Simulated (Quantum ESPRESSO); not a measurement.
**CsPbBr3 (Pm-3m): what a setting does to the phonons**

Which settings are enough for the phonons of CsPbBr3 (Pm-3m)?

Method: DFT LDA, scalar-relativistic, plane waves, PseudoDojo norm-conserving pseudopotentials, in Quantum ESPRESSO 7.5.

## Step 1: Starting point

The structure is cubic, space group Pm-3m (No. 221). Conventional cell: a = 5.870 Å, b = 5.870 Å, c = 5.870 Å, α = 90.00°, β = 90.00°, γ = 90.00°. Nearest to Cs lie 12 Br at 4.15 Å. Nearest to Pb lie 6 Br at 2.94 Å. Nearest to Br lie 2 Pb at 2.94 Å and 4 Cs at 4.15 Å. Farther neighbours and most contacts between anions are not listed.

## Step 2: A probe with smearing

A cheap run with smearing and empty bands tells whether the crystal has a gap, which decides between fixed occupations and smearing later on.

Contents of probe.in:

```
&CONTROL
  calculation = 'scf'
  prefix      = 'x'
  outdir      = './tmp'
  pseudo_dir  = './pseudo'
  tprnfor     = .true.
  tstress     = .true.
  verbosity   = 'high'
/
&SYSTEM
  ibrav       = 0
  nat         = 5
  ntyp        = 3
  ecutwfc     = 56.0
  occupations = 'smearing'
  smearing    = 'gaussian'
  degauss     = 0.01
/
&ELECTRONS
  conv_thr         = 1.0d-07
  mixing_beta      = 0.7
  electron_maxstep = 100
/
ATOMIC_SPECIES
 Cs    132.9055  Cs.upf
 Pb    207.2000  Pb.upf
 Br     79.9040  Br.upf
CELL_PARAMETERS angstrom
     5.870000000    0.000000000    0.000000000
     0.000000000    5.870000000    0.000000000
     0.000000000    0.000000000    5.870000000
ATOMIC_POSITIONS crystal
 Cs     0.000000000   0.000000000   0.000000000
 Pb     0.500000000   0.500000000   0.500000000
 Br     0.000000000   0.500000000   0.500000000
 Br     0.500000000   0.000000000   0.500000000
 Br     0.500000000   0.500000000   0.000000000
K_POINTS automatic
 4 4 4 0 0 0
```

Launch:

```console
OMP_NUM_THREADS=1 mpirun -n 4 pw.x -nk 4 -in probe.in > probe.out
```

Output:

```text
[banners, grids, parts of the stress and lines that vanish by symmetry left out]
Program PWSCF v.7.5
     Message from routine setup:
     using ibrav=0 with symmetry is DISCOURAGED, use correct ibrav instead
[...]
kinetic-energy cutoff     =      56.0000  Ry
     charge density cutoff     =     224.0000  Ry
     scf convergence threshold =      1.0E-07
[...]
Exchange-correlation= SLA  PW   NOGX NOGC
                           (   1   4   0   0   0   0   0)
[...]
48 Sym. Ops., with inversion, found
[...]
(     0          1          0      )
                  (     0          0          1      )
[...]
(  0.0000000  1.0000000  0.0000000 )
                  (  0.0000000  0.0000000  1.0000000 )
[...]
(     0         -1          0      )
                  (     0          0          1      )
[...]
( -1.0000000  0.0000000  0.0000000 )
                  (  0.0000000  1.0000000  0.0000000 )
[...]
number of k points=    10  Gaussian smearing, width (Ry)=  0.0100
[...]
End of self-consistent calculation
[...]
the Fermi energy is     4.1546 ev
!    total energy              =    -282.54466911 Ry
[...]
convergence has been achieved in   7 iterations
[...]
atom    1 type  1   force =     0.00000000    0.00000000    0.00000000
     atom    2 type  2   force =     0.00000000    0.00000000    0.00000000
     atom    3 type  3   force =     0.00000000    0.00000000    0.00000000
     atom    4 type  3   force =     0.00000000    0.00000000    0.00000000
     atom    5 type  3   force =     0.00000000    0.00000000    0.00000000
[...]
Total force =     0.000000     Total SCF correction =     0.000000
[...]
total   stress  (Ry/bohr**3)                   (kbar)     P=      -10.46
[...]
XML data file, charge density, pseudopotentials, collected wavefunctions

   JOB DONE.
```

Wall time 12 s (4 MPI ranks of Arm Neoverse V2, shared host).

Read from the output:

| Quantity | Value |
| --- | --- |
| volume per atom | 40.45 Å³ |
| pressure | -1.046 GPa |
| gap on the k-mesh | 1.385 eV |

A gap of 1.4 eV opens on this mesh, so the crystal is taken as an insulator; the start stands at -1.0 GPa.

## Step 3: Relaxation

The relaxation runs at a cutoff a fifth above that of the response, since stress converges more slowly with the basis than frequencies do. Forces and stress are brought to rest with tight thresholds.

Contents of relax.in:

```
&CONTROL
  calculation   = 'vc-relax'
  prefix        = 'x'
  outdir        = './tmp'
  pseudo_dir    = './pseudo'
  tprnfor       = .true.
  tstress       = .true.
  forc_conv_thr = 2.0d-05
  etot_conv_thr = 1.0d-07
  nstep         = 40
/
&SYSTEM
  ibrav       = 0
  nat         = 5
  ntyp        = 3
  ecutwfc     = 67
  occupations = 'fixed'
  nbnd        = 24
/
&ELECTRONS
  conv_thr         = 1.0d-11
  mixing_beta      = 0.7
  electron_maxstep = 100
/
&IONS
/
&CELL
  press_conv_thr = 0.2
/
ATOMIC_SPECIES
 Cs    132.9055  Cs.upf
 Pb    207.2000  Pb.upf
 Br     79.9040  Br.upf
CELL_PARAMETERS angstrom
     5.870000000    0.000000000    0.000000000
     0.000000000    5.870000000    0.000000000
     0.000000000    0.000000000    5.870000000
ATOMIC_POSITIONS crystal
 Cs     0.000000000   0.000000000   0.000000000
 Pb     0.500000000   0.500000000   0.500000000
 Br     0.000000000   0.500000000   0.500000000
 Br     0.500000000   0.000000000   0.500000000
 Br     0.500000000   0.500000000   0.000000000
K_POINTS automatic
 4 4 4 0 0 0
```

Launch:

```console
OMP_NUM_THREADS=1 mpirun -n 4 pw.x -nk 4 -in relax.in > relax.out
```

Output:

```text
[banners, grids, parts of the stress and lines that vanish by symmetry left out]
[banner, memory and clock lines left out]
Program PWSCF v.7.5

[...]
kinetic-energy cutoff     =      67.0000  Ry
     charge density cutoff     =     268.0000  Ry
     scf convergence threshold =      1.0E-11
[...]
energy convergence thresh.=      1.0E-07
     force convergence thresh. =      2.0E-05
     press convergence thresh. =      2.0E-01
     Exchange-correlation= SLA  PW   NOGX NOGC
                           (   1   4   0   0   0   0   0)
[...]
48 Sym. Ops., with inversion, found
[...]
number of k points=    10
[...]
End of self-consistent calculation
[...]
highest occupied, lowest unoccupied level (ev):     3.5385    4.9237
!    total energy              =    -282.54473122 Ry
[...]
convergence has been achieved in  10 iterations
[...]
atom    1 type  1   force =     0.00000000    0.00000000    0.00000000
     atom    2 type  2   force =     0.00000000    0.00000000    0.00000000
     atom    3 type  3   force =     0.00000000    0.00000000    0.00000000
     atom    4 type  3   force =     0.00000000    0.00000000    0.00000000
     atom    5 type  3   force =     0.00000000    0.00000000    0.00000000
     Total force =     0.000000     Total SCF correction =     0.000000
[...]
total   stress  (Ry/bohr**3)                   (kbar)     P=      -10.47
[...]
number of bfgs steps    =   0
[...]
CELL_PARAMETERS (angstrom)
[...]
ATOMIC_POSITIONS (crystal)
Cs               0.0000000000        0.0000000000        0.0000000000
Pb               0.5000000000        0.5000000000        0.5000000000
Br               0.0000000000        0.5000000000        0.5000000000
Br               0.5000000000        0.0000000000        0.5000000000
[...]
New effective cutoffs (rho, wfc):  268.86   67.23
[...]
End of self-consistent calculation
[...]
highest occupied, lowest unoccupied level (ev):     3.6151    4.9788
!    total energy              =    -282.54522194 Ry
[...]
convergence has been achieved in   7 iterations
[...]
atom    1 type  1   force =     0.00000000    0.00000000    0.00000000
     atom    2 type  2   force =     0.00000000    0.00000000    0.00000000
     atom    3 type  3   force =     0.00000000    0.00000000    0.00000000
     atom    4 type  3   force =     0.00000000    0.00000000    0.00000000
     atom    5 type  3   force =     0.00000000    0.00000000    0.00000000
     Total force =     0.000000     Total SCF correction =     0.000000
[...]
total   stress  (Ry/bohr**3)                   (kbar)     P=       -9.37
[...]
number of bfgs steps    =   1
[...]
WARNING: bfgs curvature condition failed, Theta= 0.897
[...]
CELL_PARAMETERS (angstrom)
[...]
ATOMIC_POSITIONS (crystal)
[...]
New effective cutoffs (rho, wfc):  270.30   67.60
[...]
End of self-consistent calculation
[...]
highest occupied, lowest unoccupied level (ev):     3.7313    5.0621
!    total energy              =    -282.54585136 Ry
[...]
convergence has been achieved in   9 iterations
[...]
atom    1 type  1   force =     0.00000000    0.00000000    0.00000000
     atom    2 type  2   force =     0.00000000    0.00000000    0.00000000
     atom    3 type  3   force =     0.00000000    0.00000000    0.00000000
[...]
total   stress  (Ry/bohr**3)                   (kbar)     P=       -4.96
[...]
number of bfgs steps    =   3
[...]
CELL_PARAMETERS (angstrom)
[...]
ATOMIC_POSITIONS (crystal)
[...]
New effective cutoffs (rho, wfc):  275.82   68.98
[...]
End of self-consistent calculation
[...]
highest occupied, lowest unoccupied level (ev):     4.1822    5.3819
!    total energy              =    -282.54700459 Ry
[...]
convergence has been achieved in   8 iterations
[...]
Total force =     0.000000     Total SCF correction =     0.000000
[...]
total   stress  (Ry/bohr**3)                   (kbar)     P=       -0.56
[...]
number of bfgs steps    =   4
[...]
CELL_PARAMETERS (angstrom)
[...]
ATOMIC_POSITIONS (crystal)
[...]
New effective cutoffs (rho, wfc):  276.24   69.08
[...]
End of self-consistent calculation
[...]
highest occupied, lowest unoccupied level (ev):     4.2173    5.4066
!    total energy              =    -282.54701012 Ry
[...]
convergence has been achieved in   7 iterations
[...]
Total force =     0.000000     Total SCF correction =     0.000000
[...]
total   stress  (Ry/bohr**3)                   (kbar)     P=        0.02
[...]
number of bfgs steps    =   5
[...]
CELL_PARAMETERS (angstrom)
[...]
ATOMIC_POSITIONS (crystal)
[...]
New effective cutoffs (rho, wfc):  276.23   69.08
[...]
End of self-consistent calculation
[...]
highest occupied, lowest unoccupied level (ev):     4.2160    5.4057
!    total energy              =    -282.54701013 Ry
[...]
convergence has been achieved in   5 iterations
[...]
atom    3 type  3   force =     0.00000000    0.00000000    0.00000000
     atom    4 type  3   force =     0.00000000    0.00000000    0.00000000
     atom    5 type  3   force =     0.00000000    0.00000000    0.00000000
     Total force =     0.000000     Total SCF correction =     0.000000
[...]
total   stress  (Ry/bohr**3)                   (kbar)     P=       -0.00
[...]
bfgs converged in   7 scf cycles and   6 bfgs steps
[...]
End of BFGS Geometry Optimization
     Final enthalpy           =    -282.5470101313 Ry
     File ./tmp/x.bfgs deleted, as requested
[...]
CELL_PARAMETERS (angstrom)
[...]
ATOMIC_POSITIONS (crystal)
[...]
Br               0.5000000000        0.0000000000        0.5000000000
Br               0.5000000000        0.5000000000        0.0000000000
[...]
Final scf calculation at the relaxed structure.
[...]
kinetic-energy cutoff     =      67.0000  Ry
     charge density cutoff     =     268.0000  Ry
     scf convergence threshold =      1.0E-13
[...]
press convergence thresh. =      2.0E-01
     Exchange-correlation= SLA  PW   NOGX NOGC
                           (   1   4   0   0   0   0   0)
[...]
48 Sym. Ops., with inversion, found
[...]
number of k points=    10
[...]
c_bands:  1 eigenvalues not converged
     c_bands:  1 eigenvalues not converged
[...]
End of self-consistent calculation
[...]
highest occupied, lowest unoccupied level (ev):     4.2160    5.4057
!    total energy              =    -282.54700466 Ry
[...]
convergence has been achieved in  11 iterations
[...]
atom    1 type  1   force =     0.00000000    0.00000000    0.00000000
     atom    2 type  2   force =     0.00000000    0.00000000    0.00000000
     atom    3 type  3   force =     0.00000000    0.00000000    0.00000000
     atom    4 type  3   force =     0.00000000    0.00000000    0.00000000
     atom    5 type  3   force =     0.00000000    0.00000000    0.00000000
     Total force =     0.000000     Total SCF correction =     0.000000
[...]
total   stress  (Ry/bohr**3)                   (kbar)     P=       -0.00
[...]
XML data file, charge density, pseudopotentials, collected wavefunctions
```

Run time: 1.9 min. Hardware: 4 MPI ranks.

Relaxation path:

| step | energy less that of the first step (eV) | largest force (eV/Å) | pressure (GPa) | volume (Å³) |
| --- | --- | --- | --- | --- |
| 1 | 0.0000 | 0.0000 | -1.05 | 202.26 |
| 2 | -0.0067 | 0.0000 | -0.94 | 201.18 |
| 3 | -0.0152 | 0.0000 | -0.77 | 199.57 |
| 4 | -0.0247 | 0.0000 | -0.50 | 197.18 |
| 5 | -0.0309 | 0.0000 | -0.06 | 193.61 |
| 6 | -0.0310 | 0.0000 | 0.00 | 193.17 |
| 7 | -0.0310 | 0.0000 | 0.00 | 193.19 |
| 8 | -0.0309 | 0.0000 | 0.00 | 193.19 |

| conventional cell, symmetrised | before | after | change |
| --- | --- | --- | --- |
| a (Å) | 5.870 | 5.781 | -1.5 % |
| b (Å) | 5.870 | 5.781 | -1.5 % |
| c (Å) | 5.870 | 5.781 | -1.5 % |
| volume (Å³/atom) | 40.45 | 38.64 | -4.5 % |

The last row of the table of steps is pw.x's closing run on a basis chosen anew for the final cell, so its energy can jump.

Read from the output:

```yaml
volume_per_atom: 38.64 Å³
pressure: 0 GPa
gap_on_the_k_mesh: 1.190 eV
```

The volume changes by -4.5 % from the cell with which this run began.

## Step 4: Self-consistent run for the response

The response is built on this ground state, so it is converged far tighter than an energy would need. With a gap, occupations are fixed, which also allows the response to an electric field.

Contents of scf.in:

```
&CONTROL
  calculation = 'scf'
  prefix      = 'x'
  outdir      = './tmp'
  pseudo_dir  = './pseudo'
  tprnfor     = .true.
  tstress     = .true.
/
&SYSTEM
  ibrav       = 0
  nat         = 5
  ntyp        = 3
  ecutwfc     = 56.0
  occupations = 'fixed'
  nbnd        = 24
/
&ELECTRONS
  conv_thr         = 1.0d-12
  mixing_beta      = 0.7
  electron_maxstep = 100
/
ATOMIC_SPECIES
 Cs    132.9055  Cs.upf
 Pb    207.2000  Pb.upf
 Br     79.9040  Br.upf
CELL_PARAMETERS angstrom
     5.780848966    0.000000000    0.000000000
     0.000000000    5.780848966    0.000000000
     0.000000000    0.000000000    5.780848966
ATOMIC_POSITIONS crystal
 Cs     0.000000000   0.000000000   0.000000000
 Pb     0.500000000   0.500000000   0.500000000
 Br     0.000000000   0.500000000   0.500000000
 Br     0.500000000   0.000000000   0.500000000
 Br     0.500000000   0.500000000   0.000000000
K_POINTS automatic
 4 4 4 0 0 0
```

Launch:

```console
OMP_NUM_THREADS=1 mpirun -n 4 pw.x -nk 4 -in scf.in > scf.out
```

Output:

```text
[banners, grids, parts of the stress and lines that vanish by symmetry left out]
[banner, memory and clock lines left out]
Program PWSCF v.7.5

[...]
kinetic-energy cutoff     =      56.0000  Ry
     charge density cutoff     =     224.0000  Ry
     scf convergence threshold =      1.0E-12
[...]
Exchange-correlation= SLA  PW   NOGX NOGC
                           (   1   4   0   0   0   0   0)
[...]
48 Sym. Ops., with inversion, found
[...]
number of k points=    10
[...]
End of self-consistent calculation
[...]
highest occupied, lowest unoccupied level (ev):     4.2160    5.4057
!    total energy              =    -282.54694251 Ry
[...]
convergence has been achieved in  13 iterations
[...]
atom    1 type  1   force =     0.00000000    0.00000000    0.00000000
     atom    2 type  2   force =     0.00000000    0.00000000    0.00000000
     atom    3 type  3   force =     0.00000000    0.00000000    0.00000000
     atom    4 type  3   force =     0.00000000    0.00000000    0.00000000
     atom    5 type  3   force =     0.00000000    0.00000000    0.00000000
     Total force =     0.000000     Total SCF correction =     0.000000
[...]
total   stress  (Ry/bohr**3)                   (kbar)     P=       -0.00
[...]
XML data file, charge density, pseudopotentials, collected wavefunctions
```

Elapsed: 20 s, on 4 MPI ranks; 79 s of CPU time.

The cell stands at 0 GPa, close enough for phonons.

[end of part 1 of 7]

[Host names and launcher messages were left out of these logs when they were recorded.]

[Logs are printed without paths, hosts, clocks, repeated set-up lines and the standing remarks that a program may print on its own settings, such as how far it seeks lower states.]

[Hosts, paths, dates, database ids (printed as entryN), source tags and the programs' standing remarks are cut or masked in the printed files.]
